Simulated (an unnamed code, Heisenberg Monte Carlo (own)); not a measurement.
# CrO2: checking a spin model with pencil and paper

Task: from a short table of exchange couplings for CrO2, derive the molecular field and what follows from it.

Program: the unnamed code. Level of theory: PBE with U = 3.5 eV on Cr d; plane-wave spin-polarised DFT, collinear, PAW, exchange couplings from one run's states; PAW set soft_1. Results are calculated unless marked as measured.

**What experiment says.**

“Atomic multiplet and charge-transfer screening effects in 1s and 2p core-level X-ray photoelectron spectra of early 3d transition-metal oxides” (2024, arxiv:2401.13951) quotes from earlier work for CrO2, rutile (literature value): ordering temperature (Curie temperature (approximate)) about 390 K [Literature value cited in passing in the methods part].

**1. The starting structure**

Symmetry: P4_2/mnm, No. 136, tetragonal system. Conventional cell: a = 4.421 Å, b = 4.421 Å, c = 2.917 Å, α = 90.00°, β = 90.00°, γ = 90.00°. Cr has 6 O at 1.88 to 1.92 Å nearest. O has 3 Cr at 1.88 to 1.92 Å nearest. Farther neighbours and most contacts between anions are not listed.

**2. Given**

File input.yaml:

```yaml
crystal:
  lattice:
    - [4.421, 0.0, 0.0]
    - [0.0, 4.421, 0.0]
    - [0.0, 0.0, 2.917]
  atoms:
    - { symbol: Cr, position: [0.0, 0.0, 0.0], spin: 2.0 }
    - { symbol: Cr, position: [0.5, 0.5, 0.5], spin: 2.0 }
    - { symbol: O, position: [0.301, 0.301, 0.0] }
    - { symbol: O, position: [0.199, 0.801, 0.5] }
    - { symbol: O, position: [0.699, 0.699, 0.0] }
    - { symbol: O, position: [0.801, 0.199, 0.5] }
magnetization:
  spin_polarized: true
kpoints:
  mp_grid: { grid: [8, 8, 8] }
  band_path:
    path:
      - [0.0, 0.0, 0.0]
      - [0.0, 0.5, 0.0]
      - [0.5, 0.5, 0.0]
      - [0.0, 0.0, 0.0]
      - [0.0, 0.0, 0.5]
      - [0.0, 0.5, 0.5]
      - [0.5, 0.5, 0.5]
    npoints: 11
hamiltonian:
  xc: pbe
  hubbard:
    sites: [{ species: Cr, l: d, u_eff: 3.5, starting_ns: occupation_matrices }]
    projectors: ortho-atomic
  pseudopotentials: { kind: paw, paw: { folder: soft_1 } }
scf:
  occupations: { method: fermi_dirac, width: 0.05 }
  lower_state_search: "off"
output:
  write_bands: true
  eigenstates:
    nscf_kmesh: { grid: [8, 8, 12] }
    top_band: c52
    exchange_couplings: { magnetic: [{ species: Cr }] }
checkpoint:
  read: ground.run
```

Started as:

```
$ dft run input.yaml --threads 4 --pin off --max-ram 15360MiB --backend cpu --events-out ev --progress --plain --runs-dir out
```

Numbers of over 12 decimals in the logs are rounded to 6 here.

What it wrote:

```text
[...]
k-point 0 ↑: bands = [... 22 lower, 8.2835, 8.3463, 8.6414, 9.2667, 9.7615, 9.7615, 10.3815, 11.5737, ... 5 higher]
  k-point 1 ↑: bands = [... 22 lower, 7.9598, 8.5956, 8.6392, 9.2226, 10.0567, 10.0567, 10.2014, 11.4842, ... 5 higher]
  k-point 2 ↑: bands = [... 22 lower, 7.8235, 8.4246, 8.6757, 9.1185, 9.9237, 10.5193, 10.5193, 11.2276, ... 5 higher]
  k-point 74 ↓: bands = [... 22 lower, 9.0574, 9.0574, 13.3706, 13.3706, 13.9587, 13.9587, 14.4289, 14.4289, ... 5 higher]
Occupation matrices written to <dir>
[key lines of the parts left out:]
SCF converged after 12 iterations
Magnetization: 4.0000 μB (28.0000 up, 24.0000 down)
Free energy (F): -9021.000308 eV
Fermi energy:    10.337612 eV
```

It took 7.8 min on 4 threads of Arm Neoverse V2, shared host; peak memory 1.6 GiB.

This run about the ferromagnetic state, at constrained moments, gave the couplings below. The convention is E = −Σ J_ij e_i·e_j over ordered pairs of unit vectors, so every pair counts twice and J > 0 favours parallel moments. The Cr atoms that carry the moments see the same couplings, so one of them stands for all; s is +1 for neighbours whose moment is parallel in this state and −1 for opposed ones.

```csv
distance (Å),neighbours z,s,J (meV)
2.92,2,+1,17.6
3.45,8,+1,14.4
4.42,4,+1,1.45
5.30,8,+1,0.837
5.38,8,+1,-0.139
```

Shells beyond 5.38 Å are left out: from this cut on the running sum stays, over the next shells, within 2.5 % of the sum out to 10.7 Å, so closeness to the program's value is partly built in; the exercise shows the formula.

**3. The molecular field**

In mean field each spin sees h = 2 J₀ m along its own direction, with J₀ = Σ z s J (the 2 comes from counting each pair twice). For classical unit spins m = coth x − 1/x with x = h/k_BT, which is x/3 for small x, so order sets in at k_BT = 2 J₀/3.

| distance (Å) | z × s × J | term (meV) | running J₀ (meV) | 2 J₀/3k_B (K) |
| --- | --- | --- | --- | --- |
| 2.92 | 2 × (+1) × (17.6) | 35.2 | 35.2 | 272 |
| 3.45 | 8 × (+1) × (14.4) | 115 | 150 | 1164 |
| 4.42 | 4 × (+1) × (1.45) | 5.8 | 156 | 1208 |
| 5.30 | 8 × (+1) × (0.837) | 6.70 | 163 | 1260 |
| 5.38 | 8 × (+1) × (-0.139) | -1.11 | 162 | 1252 |

With k_B = 0.08617 meV/K: T = 2 × 161.8 / (3 × 0.08617) = 1252 K. The program, summing all shells, gives 1225 K.

**4. A check against total energies**

The energy of a collinear order is −Σ z s J a spin, with the signs s of that order. Summed by program over every pair out to 10.7 Å, against the free energies of self-consistent runs at a smearing of 0.05 eV (meV a magnetic atom, above «ferro ++»; q in fractions of the reciprocal vectors of the smallest cell):

| typed order | from the couplings | self-consistent | largest moment (μB) |
| --- | --- | --- | --- |
| antiferro q=(0,1/2,0) +−+− | 122 | 134 | 1.90 |
| antiferro q=(1/2,1/2,0) +−+− | 139 | 196 | 1.89 |
| antiferro q=(1/2,1/2,1/2) +−+− | 196 | 200 | 1.81 |
| antiferro q=(0,1/2,1/2) +−+− | 192 | 205 | 1.80 |
| antiferro +− | 229 | 276 | 1.71 |

**5. Summary of results**

```json
{"J₀ from the table": "162 meV", "mean-field temperature by hand": "1252 K", "mean-field temperature of the program": "1225 K"}
```

**Reading.** The table gives J₀ = 162 meV and a mean-field temperature of 1252 K, 2.2 % from the program's value. Summed by distance, the neighbours at 3.45 Å support the order most, with 115 meV. The couplings miss the energies of the other orders by up to 29 %; leaving out the last 1 Å of pairs moves the sums by up to 0.325 meV. Fluctuations lower the estimate: 898 K by Tyablikov, 915 K by Monte Carlo (own code), smoothed heat-capacity peak and 1007 K by its susceptibility peak, against 1225 K in mean field. Possible causes of the miss against experiment: the U used is a customary value.

**Limits.** The temperatures are classical; quantum spins would order higher and widen every miss. On simple test lattices, Monte Carlo cells of this size put the heat-capacity peak about 5 % under the transition. This exercise is set only for crystals whose listed pairs give the program's mean-field value within 4 %, so that agreement is no test of the method. Temperatures are for classical spins of fixed length. The cell is a database entry; whether it is the phase that this substance takes at low temperature was not checked, so the results belong to this structure alone. The program's own search for lower states was off in the run that this rests on. This state has no gap, for one spin at least. Whether the real crystal is a metal was not checked: correlation or a distortion that this level or cell lacks can open a gap in such compounds, and a U can create order in a metal.

Comparison with the measured values:

```
                quantity  measured  mean field, by hand       Tyablikov  Monte Carlo (own code), smoothed heat-capacity peak  its susceptibility peak
ordering temperature (K)       390      1252 (+220.9 %)  898 (+130.2 %)                                       915 (+134.6 %)          1007 (+158.2 %)
```

Measured values from arxiv:2401.13951 (2024).

**Verdict.** For the ordering temperature, of the levels listed nearest comes Tyablikov (+130.2 %, a clear miss) and farthest mean field, by hand (+220.9 %, a clear miss). No cell relaxation is part of this session.

[Logs and program files are shortened in this print: banners, set-up blocks, solver, clock and traceback lines can be left out without a mark of their own.]

[Logs are printed without paths, hosts, clocks, repeated set-up lines and the standing remarks that a program may print on its own settings, such as how far it seeks lower states.]

[Hosts, paths, dates, database ids (printed as entryN), source tags and the programs' standing remarks are cut or masked in the printed files.]

[Where a cell is said to come from a database of computed structures, the database is the Materials Project.]
